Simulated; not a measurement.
## Hf, mode at q = (0, 0.25, 0.25) of 53.6i cm⁻¹, pattern of space group no. 11: energy from the parent against largest atomic shift, fitted and tested on a withheld row

System: Hf, mode at q = (0, 0.25, 0.25) of 53.6i cm⁻¹, pattern of space group no. 11, 4 Hf in the cell. Cell as run: a = 2.970, b = 4.849, c = 5.686 Å, angles 90.0, 100.0, 90.0°, 4 atoms. From the study “Hf (Im-3m, 1 atom in the cell): following an unstable mode”.

Method: DFT LDA, scalar-relativistic, plane waves, norm-conserving pseudopotentials. Settings shared by all rows: cutoff 789.13 eV, Methfessel-Paxton occupations, smearing width 0.15 eV. Each path keeps the symmetry of its pattern, so a lower phase may lie along a pattern not tried. Spin-orbit coupling is left out, which can matter for the heavy elements here. A phonon run warned that its eigensolver left some bands unconverged in a pass.

Computed values, one withheld:

| largest atomic shift (Å) | energy from the parent (meV/atom) |
| --- | --- |
| 0 | 0.0 |
| 0.04 | -1.4 |
| 0.08 | -4.9 |
| 0.14 | -13.0 |
| 0.22 | ? |
| 0.32 | 0.2 |
| 0.45 | 94.6 |

Q: Fit the rows given and predict the energy from the parent at largest atomic shift = 0.22 Å.

**Law.** Measured from the parent, where it is zero, the energy is expanded in even powers of the amplitude, as for a mode whose two signs are alike. In symbols, E = c2 u² + c4 u⁴ + c6 u⁶, with energy from the parent in meV/atom.

**Fit.** Least squares on 5 rows gives c2 = -854.044, c4 = 10235.9 and c6 = -18328.

| largest atomic shift (Å) | computed | fit | computed − fit |
| --- | --- | --- | --- |
| 0.04 | -1.4 | -1.34 | -0.06 |
| 0.08 | -4.9 | -5.05 | 0.15 |
| 0.14 | -13.0 | -12.95 | -0.05 |
| 0.32 | 0.2 | 0.20 | 0.00 |
| 0.45 | 94.6 | 94.60 | 0.00 |

The quadratic term is negative, so the parent is unstable along this mode; the fit's minimum lies at u = 0.219 Å, 19.4 meV/atom down.

**Prediction.** At largest atomic shift = 0.22 Å the law predicts -19.44 meV/atom. The computed value is -21.8 meV/atom, 2.36 below the prediction (12.2 % of it). The row lies between fitted rows, so this is an interpolation. The miss is 31 times the rms residual of the fit, 0.08.

So the prediction fails: the law follows the fitted rows but not this one.

Measured cost of this study's runs, whether or not they are used above (LDA, Hf, cutoff 789.1 eV), all on 4 threads of Arm Neoverse N1, shared host:

| run | atoms | k-mesh | q-mesh | runs | wall time |
| --- | --- | --- | --- | --- | --- |
| SCF | 1 | 8×8×8 | – | 1 | 0.56 s |
| cell relaxation | 1 | 8×8×8 | – | 1 | 3.1 s |
| cell relaxation | 1 | 16×16×16 | – | 2 | 12 to 14 s each |
| DFPT phonons | 1 | 16×16×16 | 4×4×4 | 3 | 4.5 to 4.9 min each |
| SCF | 1 | 16×16×16 | – | 3 | 3.3 to 5.8 s each |
| SCF | 2 | 14×14×8 | – | 8 | 16 to 18 s each |
| cell relaxation | 2 | 14×14×8 | – | 1 | 3.9 min |
| DFPT phonons | 2 | 14×14×8 | – | 1 | 100 s |
| SCF | 4 | 14×8×8 | – | 7 | 58 to 84 s each |

[Hosts, paths, dates, database ids (printed as entryN), source tags and the programs' standing remarks are cut or masked in the printed files.]
